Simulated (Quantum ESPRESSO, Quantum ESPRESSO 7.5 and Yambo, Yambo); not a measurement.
**Excitons of GaAs (F-43m): kernels and approximations**

Aim: the absorption spectrum of GaAs (F-43m) with electron-hole interaction, and what each part of the kernel does.

Program: Quantum ESPRESSO 7.5 and Yambo 5.3.0. Level of theory: PBE and many-body steps on it, plane waves. Results are calculated unless marked as measured.

This is a report of a sequence of runs, with most program output left out.

## (1) Set-up

Symmetry: F-43m, No. 216, cubic system. Conventional cell: a = 5.654 Å, b = 5.654 Å, c = 5.654 Å, α = 90.00°, β = 90.00°, γ = 90.00°. Nearest to Ga lie 4 As at 2.45 Å. Nearest to As lie 4 Ga at 2.45 Å. Farther neighbours are not listed.

The cell and positions come from the Crystallography Open Database and are kept as given unless a step says otherwise.

## (2) Empty states on the mesh, 4×4×4 mesh, 124 bands

This step: Quantum ESPRESSO 7.5; DFT, PBE, plane waves, norm-conserving pseudopotentials.

The sums over transitions need many empty states on a uniform mesh; this step solves for them.

File pw.in:

```
&control
  calculation = 'nscf'
  prefix = 'x'
  outdir = 'o'
  pseudo_dir = 'pseudo'
/
&system
  ibrav = 0
  nat = 2
  ntyp = 2
  ecutwfc = 104.0
  nbnd = 124
  force_symmorphic = .true.
/
&electrons
  conv_thr = 1e-9
  electron_maxstep = 80
  diago_full_acc = .true.
  diago_thr_init = 5e-6
/
ATOMIC_SPECIES
  Ga 69.723 Ga.upf
  As 74.922 As.upf
CELL_PARAMETERS angstrom
  0.0000000000 2.8268500000 2.8268500000
  2.8268500000 0.0000000000 2.8268500000
  2.8268500000 2.8268500000 0.0000000000
ATOMIC_POSITIONS crystal
  Ga 0.0000000000 0.0000000000 0.0000000000
  As 0.2500000000 0.2500000000 0.2500000000
K_POINTS automatic
  4 4 4 0 0 0
```

Started as:

```bash
$ OMP_NUM_THREADS=1 mpirun -n 8 pw.x -nk 4 -in pw.in > pw.out
```

Run time: 7.5 s. Hardware: 8 MPI ranks of Arm Neoverse V2, shared host; peak memory 0.61 GiB; 56 s of CPU time.

This step gave:

```yaml
gap: 0.5181 eV
k_of_the_valence_top: 0, 0, 0
k_of_the_conduction_bottom: 0, 0, 0
least_direct_gap: 0.5181 eV
k_points_computed: 8
lowest_point_of_the_top_converged_band_above_the_valence_top: 87.1270 eV
```

On this mesh the gap is 0.518 eV.

The density comes from a self-consistent run that is not shown.

## (3) Conversion and set-up

This step: Yambo 5.3.0; conversion and set-up on PBE, plane waves, norm-conserving pseudopotentials.

The states are converted to the many-body program's format and the q mesh is built.

Started as:

```bash
$ (cd o/x.save; p2y > p2y.log; mv SAVE ../..); yambo > setup.log
```

## (4) Screening and self-energy, 4×4×4 mesh, 124 bands, screening to 163.3 eV

Now the one-shot GW correction: screening in the RPA, then the self-energy of the levels asked for.

This step: G0W0 on PBE, plane waves, norm-conserving pseudopotentials.

File gw1.in:

```
HF_and_locXC
gw0
dyson
ppa
em1d
rim_cut
RandQpts= 1000000
RandGvec= 1 RL
EXXRLvcs= 104 Ry
VXCRLvcs= 416 Ry
Chimod= "HARTREE"
% BndsRnXp
 1 | 124 |
%
NGsBlkXp= 12 Ry
% LongDrXp
 1 | 1 | 1 |
%
% GbndRnge
 1 | 124 |
%
DysSolver= "n"
ExtendOut
PPAPntXp= 27.21138 eV
% QPkrange
 1 | 1 | 21 | 24 |
%
```

Started as:

```bash
$ OMP_NUM_THREADS=1 mpirun -n 8 yambo -F gw1.in -J gw1 -C gw1 > gw1.log
```

Numbers from this step:

```yaml
g0w0_gap_on_the_points_computed: 1.176 eV
starting_gap_on_the_mesh: 0.5181 eV
k_of_the_valence_top: 0, 0, 0
k_of_the_conduction_bottom: 0, 0, 0
least_direct_g0w0_gap_on_the_computed_points: 1.176 eV
```

The gap on the mesh goes from 0.52 eV to 1.18 eV, a correction of +0.66 eV.

The gap opens by 0.658 eV; the next steps shift the empty bands rigidly by 0.658 eV.

## (5) Empty states on the mesh, 4×4×4 mesh, 32 bands

This step: Quantum ESPRESSO 7.5; DFT, PBE, plane waves, norm-conserving pseudopotentials.

pw.in, as its differences from that of step 2:

```diff
@@ -11,3 +11,3 @@
   ecutwfc = 104.0
-  nbnd = 124
+  nbnd = 32
   force_symmorphic = .true.
```

Started as:

```bash
$ OMP_NUM_THREADS=1 mpirun -n 8 pw.x -nk 4 -in pw.in > pw.out
```

Wall time 1.6 s (8 MPI ranks); peak memory 0.05 GiB.

This step gave:

| Property | Result |
| --- | --- |
| gap | 0.5181 eV |
| k of the valence top | 0, 0, 0 |
| k of the conduction bottom | 0, 0, 0 |
| least direct gap | 0.5181 eV |
| k points computed | 8 |
| lowest point of the top converged band, above the valence top | 11.57 eV |

On this mesh the gap is 0.518 eV.

## (6) Conversion and set-up

This step: Yambo 5.3.0; conversion and set-up on PBE, plane waves, norm-conserving pseudopotentials.

Started as:

```bash
$ (cd o/x.save; p2y > p2y.log; mv SAVE ../..); yambo > setup.log
```

## (7) Excitons

Optical absorption needs the electron-hole interaction, solved here in a basis of vertical transitions on the mesh.

This step: Bethe-Salpeter equation on PBE with a scissors shift, plane waves, norm-conserving pseudopotentials.

File bse3.in:

```
optics
bss
bse
em1s
dipoles
rim_cut
RandQpts= 1000000
RandGvec= 1 RL
Chimod= "HARTREE"
BSKmod= "SEX"
BSEmod= "resonant"
BSSmod= "d"
BSENGexx= 20 Ry
BSENGBlk= 4 Ry
% BSEQptR
 1 | 1 |
%
% BSEBands
 20 | 26 |
%
% BEnRange
 0 | 3 | eV
%
% BDmRange
 0.1 | 0.1 | eV
%
BEnSteps= 61
% BLongDir
 1 | 0 | 0 |
%
% BndsRnXs
 14 | 32 |
%
NGsBlkXs= 4 Ry
% LongDrXs
 1 | 1 | 1 |
%
% KfnQP_E
 0.658 | 1.0 | 1.0 |
%
WRbsWF
FFTGvecs= 47 Ry
```

Started as:

```bash
$ OMP_NUM_THREADS=1 mpirun -n 8 yambo -F bse3.in -J bse3 -C bse3 > bse3.log
```

This step gave:

| Property | Result |
| --- | --- |
| transitions in the window | 768 |
| direct gap of the transition levels | 1.176 eV |
| lowest state | 1.164 eV |
| first strong exciton (over a fiftieth of the strongest listed) | 1.164 eV |
| binding of the lowest state below the direct gap | 0.01214 eV |
| Coulomb term of one mesh cell | 0.02409 eV |

The binding is 0.50 times the screened Coulomb term of one mesh cell (0.02 eV), so it is not shown settled.

The lowest state lies at 1.164 eV, 0.012 eV under the direct gap.

Lines within 3 meV are set at the lowest of them, and the highest group, which the list may cut short, is left out. Lines of the exciton spectrum (strongest = 100):

```
position (eV)  lines merged  strength, relative
        1.164             3                 100
        2.661             3                  48
        2.712             3                 0.0
        2.743             2                 0.0
        2.794             3                 0.1
        2.798             5                 0.0
```

Field along x; broadening 0.1 eV; transition window only. Limits: finite bands, cutoff and mesh; screening runs away on this mesh; no spin-orbit coupling; coarse k mesh; exciton not shown settled in the k mesh. The ε₂ by photon energy; read off at these points:

```csv
photon energy (eV),BSE,no electron-hole interaction
0.00,2.87,2.55
0.10,3.39,3.00
0.15,3.71,3.28
0.25,4.50,3.97
0.30,5.00,4.40
0.40,6.30,5.52
0.50,8.21,7.15
0.55,9.51,8.26
0.65,13.3,11.4
0.75,19.9,17.0
0.80,25.1,21.3
0.90,44.6,37.1
0.95,63.4,52.2
1.05,153,122
1.15,344,296
1.20,310,299
1.30,124,125
1.40,54.4,53.4
1.45,39.4,38.1
1.55,23.5,22.2
1.60,19.1,17.9
1.70,13.7,12.6
1.80,10.9,9.69
1.85,9.98,8.76
1.95,9.03,7.6
2.05,8.99,7.13
2.10,9.34,7.13
2.20,11.0,7.63
2.25,12.6,8.19
2.35,18.4,10.3
2.45,33.1,14.7
2.50,48.8,18.7
2.60,124,35.4
2.65,167,53.9
2.70,148,86.7
2.75,95.9,135
2.85,38.7,121
2.90,26.8,75.8
3.00,15.1,31.6
```

## (8) Triplet (no exchange term)

bse4.in, as its differences from bse3.in of step 7:

```diff
@@ -12,3 +12,3 @@
 BSSmod= "d"
-BSENGexx= 20 Ry
+BSENGexx= 1 RL
 BSENGBlk= 4 Ry
```

Started as:

```bash
$ OMP_NUM_THREADS=1 mpirun -n 8 yambo -F bse4.in -J bse4,bse3_W -C bse4 > bse4.log
```

The lowest triplet lies at 1.138 eV; without spin-orbit coupling triplets are dark, so no spectrum is read.

## (9) Empty states on the mesh, 6×6×6 mesh, 32 bands

This step: Quantum ESPRESSO 7.5; DFT, PBE, plane waves, norm-conserving pseudopotentials.

pw.in, as its differences from that of step 5:

```diff
@@ -31,2 +31,2 @@
 K_POINTS automatic
-  4 4 4 0 0 0
+  6 6 6 0 0 0
```

Started as:

```bash
$ OMP_NUM_THREADS=1 mpirun -n 8 pw.x -nk 4 -in pw.in > pw.out
```

Wall time 2.4 s (8 MPI ranks); peak memory 0.43 GiB; 18 s of CPU time.

Numbers from this step:

```yaml
gap: 0.5181 eV
k_of_the_valence_top: 0, 0, 0
k_of_the_conduction_bottom: 0, 0, 0
least_direct_gap: 0.5181 eV
k_points_computed: 16
lowest_point_of_the_top_converged_band_above_the_valence_top: 11.57 eV
```

On this mesh the gap is 0.518 eV.

## (10) Conversion and set-up

This step: Yambo 5.3.0; conversion and set-up on PBE, plane waves, norm-conserving pseudopotentials.

Started as:

```bash
$ (cd o/x.save; p2y > p2y.log; mv SAVE ../..); yambo > setup.log
```

## (11) k mesh (6×6×6)

This step: Bethe-Salpeter equation on PBE with a scissors shift, plane waves, norm-conserving pseudopotentials.

bse6.in, as its differences from bse4.in of step 8:

```diff
@@ -12,3 +12,3 @@
 BSSmod= "d"
-BSENGexx= 1 RL
+BSENGexx= 20 Ry
 BSENGBlk= 4 Ry
```

Started as:

```bash
$ OMP_NUM_THREADS=1 mpirun -n 8 yambo -F bse6.in -J bse6 -C bse6 > bse6.log
```

This step gave:

| Property | Result |
| --- | --- |
| transitions in the window | 2592 |
| direct gap of the transition levels | 1.176 eV |
| lowest state | 1.145 eV |
| first strong exciton (over a fiftieth of the strongest listed) | 1.145 eV |
| binding of the lowest state below the direct gap | 0.03095 eV |
| Coulomb term of one mesh cell | 0.04219 eV |

The binding is 0.73 times the screened Coulomb term of one mesh cell (0.04 eV), so it is not shown settled.

The lowest state lies at 1.145 eV, 0.031 eV under the direct gap.

## (12) Triplet (no exchange term)

bse7.in, as its differences from bse6.in of step 11:

```diff
@@ -12,3 +12,3 @@
 BSSmod= "d"
-BSENGexx= 20 Ry
+BSENGexx= 1 RL
 BSENGBlk= 4 Ry
```

Started as:

```bash
$ OMP_NUM_THREADS=1 mpirun -n 8 yambo -F bse7.in -J bse7,bse6_W -C bse7 > bse7.log
```

The lowest triplet lies at 1.138 eV; without spin-orbit coupling triplets are dark, so no spectrum is read.

## (13) Empty states on the mesh, 8×8×8 mesh, 32 bands

This step: Quantum ESPRESSO 7.5; DFT, PBE, plane waves, norm-conserving pseudopotentials.

pw.in, as its differences from that of step 9:

```diff
@@ -31,2 +31,2 @@
 K_POINTS automatic
-  6 6 6 0 0 0
+  8 8 8 0 0 0
```

Started as:

```bash
$ OMP_NUM_THREADS=1 mpirun -n 8 pw.x -nk 4 -in pw.in > pw.out
```

Wall time 4 s (8 MPI ranks); peak memory 0.42 GiB; 29 s of CPU time.

Numbers from this step:

* gap: 0.5181 eV
* k of the valence top: 0, 0, 0
* k of the conduction bottom: 0, 0, 0
* least direct gap: 0.5181 eV
* k points computed: 29
* lowest point of the top converged band, above the valence top: 11.57 eV

On this mesh the gap is 0.518 eV.

## (14) Conversion and set-up

This step: Yambo 5.3.0; conversion and set-up on PBE, plane waves, norm-conserving pseudopotentials.

Started as:

```bash
$ (cd o/x.save; p2y > p2y.log; mv SAVE ../..); yambo > setup.log
```

## (15) k mesh (8×8×8)

This step: Bethe-Salpeter equation on PBE with a scissors shift, plane waves, norm-conserving pseudopotentials.

bse9.in, as its differences from bse7.in of step 12:

```diff
@@ -12,3 +12,3 @@
 BSSmod= "d"
-BSENGexx= 1 RL
+BSENGexx= 20 Ry
 BSENGBlk= 4 Ry
@@ -18,3 +18,3 @@
 % BSEBands
- 20 | 26 |
+ 20 | 24 |
 %
```

Started as:

```bash
$ OMP_NUM_THREADS=1 mpirun -n 8 yambo -F bse9.in -J bse9 -C bse9 > bse9.log
```

This step gave:

| Property | Result |
| --- | --- |
| transitions in the window | 3072 |
| direct gap of the transition levels | 1.176 eV |
| lowest state | 1.133 eV |
| first strong exciton (over a fiftieth of the strongest listed) | 1.133 eV |
| binding of the lowest state below the direct gap | 0.04287 eV |
| Coulomb term of one mesh cell | 0.05490 eV |

The binding is 0.78 times the screened Coulomb term of one mesh cell (0.05 eV), so it is not shown settled.

The lowest state lies at 1.133 eV, 0.043 eV under the direct gap.

The window of bands is narrower than in the first exciton run, so this row is not like for like with it.

The program warns that the window of bands cuts a degenerate level, which breaks the symmetry of states and spectrum.

## (16) Triplet (no exchange term)

bse10.in, as its differences from bse9.in of step 15:

```diff
@@ -12,3 +12,3 @@
 BSSmod= "d"
-BSENGexx= 20 Ry
+BSENGexx= 1 RL
 BSENGBlk= 4 Ry
```

Started as:

```bash
$ OMP_NUM_THREADS=1 mpirun -n 8 yambo -F bse10.in -J bse10,bse9_W -C bse10 > bse10.log
```

The lowest triplet lies at 1.130 eV; without spin-orbit coupling triplets are dark, so no spectrum is read.

The program warns that the window of bands cuts a degenerate level, which breaks the symmetry of states and spectrum.

## (17) Empty states on the mesh, 10×10×10 mesh, 32 bands

This step: Quantum ESPRESSO 7.5; DFT, PBE, plane waves, norm-conserving pseudopotentials.

pw.in, as its differences from that of step 13:

```diff
@@ -31,2 +31,2 @@
 K_POINTS automatic
-  8 8 8 0 0 0
+  10 10 10 0 0 0
```

Started as:

```bash
$ OMP_NUM_THREADS=1 mpirun -n 8 pw.x -nk 4 -in pw.in > pw.out
```

Wall time 5.8 s (8 MPI ranks); peak memory 0.43 GiB.

Numbers from this step:

```
gap                                                           : 0.5181 eV
k of the valence top                                          : 0, 0, 0
k of the conduction bottom                                    : 0, 0, 0
least direct gap                                              : 0.5181 eV
k points computed                                             : 47
lowest point of the top converged band, above the valence top : 11.57 eV
```

On this mesh the gap is 0.518 eV.

## (18) Conversion and set-up

This step: Yambo 5.3.0; conversion and set-up on PBE, plane waves, norm-conserving pseudopotentials.

Started as:

```bash
$ (cd o/x.save; p2y > p2y.log; mv SAVE ../..); yambo > setup.log
```

## (19) k mesh (10×10×10)

This step: Bethe-Salpeter equation on PBE with a scissors shift, plane waves, norm-conserving pseudopotentials.

bse12.in, as its differences from bse10.in of step 16:

```diff
@@ -12,3 +12,3 @@
 BSSmod= "d"
-BSENGexx= 1 RL
+BSENGexx= 20 Ry
 BSENGBlk= 4 Ry
@@ -18,3 +18,3 @@
 % BSEBands
- 20 | 24 |
+ 21 | 24 |
 %
```

Started as:

```bash
$ OMP_NUM_THREADS=1 mpirun -n 8 yambo -F bse12.in -J bse12 -C bse12 > bse12.log
```

Numbers from this step:

```yaml
transitions_in_the_window: 4000
direct_gap_of_the_transition_levels: 1.176 eV
lowest_state: 1.128 eV
first_strong_exciton_over_a_fiftieth_of_the_strongest_listed: 1.128 eV
binding_of_the_lowest_state_below_the_direct_gap: 0.04814 eV
coulomb_term_of_one_mesh_cell: 0.05971 eV
```

The binding is 0.81 times the screened Coulomb term of one mesh cell (0.06 eV), so it is not shown settled.

The lowest state lies at 1.128 eV, 0.048 eV under the direct gap.

The window of bands is narrower than in the first exciton run, so this row is not like for like with it.

The program warns that the window of bands cuts a degenerate level, which breaks the symmetry of states and spectrum.

## (20) Triplet (no exchange term)

bse13.in, as its differences from bse12.in of step 19:

```diff
@@ -12,3 +12,3 @@
 BSSmod= "d"
-BSENGexx= 20 Ry
+BSENGexx= 1 RL
 BSENGBlk= 4 Ry
```

Started as:

```bash
$ OMP_NUM_THREADS=1 mpirun -n 8 yambo -F bse13.in -J bse13,bse12_W -C bse13 > bse13.log
```

The lowest triplet lies at 1.126 eV; without spin-orbit coupling triplets are dark, so no spectrum is read.

The program warns that the window of bands cuts a degenerate level, which breaks the symmetry of states and spectrum.

## (21) Empty states on the mesh, 12×12×12 mesh, 32 bands

This step: Quantum ESPRESSO 7.5; DFT, PBE, plane waves, norm-conserving pseudopotentials.

pw.in, as its differences from that of step 17:

```diff
@@ -31,2 +31,2 @@
 K_POINTS automatic
-  10 10 10 0 0 0
+  12 12 12 0 0 0
```

Started as:

```bash
$ OMP_NUM_THREADS=1 mpirun -n 8 pw.x -nk 4 -in pw.in > pw.out
```

Run time: 8.6 s. Hardware: 8 MPI ranks; peak memory 0.44 GiB.

This step gave:

```yaml
gap: 0.5181 eV
k_of_the_valence_top: 0, 0, 0
k_of_the_conduction_bottom: 0, 0, 0
least_direct_gap: 0.5181 eV
k_points_computed: 72
lowest_point_of_the_top_converged_band_above_the_valence_top: 11.57 eV
```

On this mesh the gap is 0.518 eV.

## (22) Conversion and set-up

This step: Yambo 5.3.0; conversion and set-up on PBE, plane waves, norm-conserving pseudopotentials.

Started as:

```bash
$ (cd o/x.save; p2y > p2y.log; mv SAVE ../..); yambo > setup.log
```

## (23) k mesh (12×12×12)

This step: Bethe-Salpeter equation on PBE with a scissors shift, plane waves, norm-conserving pseudopotentials.

bse15.in, as its differences from bse13.in of step 20:

```diff
@@ -12,3 +12,3 @@
 BSSmod= "d"
-BSENGexx= 1 RL
+BSENGexx= 20 Ry
 BSENGBlk= 4 Ry
```

Started as:

```bash
$ OMP_NUM_THREADS=1 mpirun -n 8 yambo -F bse15.in -J bse15 -C bse15 > bse15.log
```

Numbers from this step:

```
transitions in the window                                      : 6912
direct gap of the transition levels                            : 1.176 eV
lowest state                                                   : 1.127 eV
first strong exciton (over a fiftieth of the strongest listed) : 1.127 eV
binding of the lowest state below the direct gap               : 0.04856 eV
Coulomb term of one mesh cell                                  : 0.05896 eV
```

The binding is 0.82 times the screened Coulomb term of one mesh cell (0.06 eV), so it is not shown settled.

The lowest state lies at 1.127 eV, 0.049 eV under the direct gap.

Field along x; broadening 0.1 eV; transition window only. Limits: finite bands, cutoff and mesh; no spin-orbit coupling; exciton not shown settled in the k mesh. The ε₂ by photon energy; read off at these points:

```csv
photon energy (eV),BSE,no electron-hole interaction
0.00,0.251,0.207
0.15,0.297,0.243
0.30,0.365,0.295
0.45,0.471,0.375
0.55,0.582,0.456
0.70,0.886,0.670
0.85,1.68,1.18
1.00,4.92,2.95
1.15,11.8,10.6
1.30,3.54,4.71
1.45,1.72,1.76
1.55,1.46,1.28
1.70,1.58,1.15
1.85,2.51,1.49
2.00,6.96,3.17
2.05,9.46,4.68
2.15,6.84,7.03
2.30,4.52,3.27
2.45,8.33,3.72
2.55,18.3,6.45
2.70,26.6,16.2
2.85,12.6,15.4
3.00,13.9,9.00
```

The window of bands is narrower than in the first exciton run, so this row is not like for like with it.

The program warns that the window of bands cuts a degenerate level, which breaks the symmetry of states and spectrum.

(Continued in part 2 of 2.)

[Paths, hosts, dates, memory and timing lines, banners, echoed tables and standing remarks are left out of the program output.]

[Logs are printed without paths, hosts, clocks, repeated set-up lines and the standing remarks that a program may print on its own settings, such as how far it seeks lower states.]

[Runs of the session that timed out or met a known fault of the program may be left out.]

[Hosts, paths, dates, database ids (printed as entryN), source tags and the programs' standing remarks are cut or masked in the printed files.]
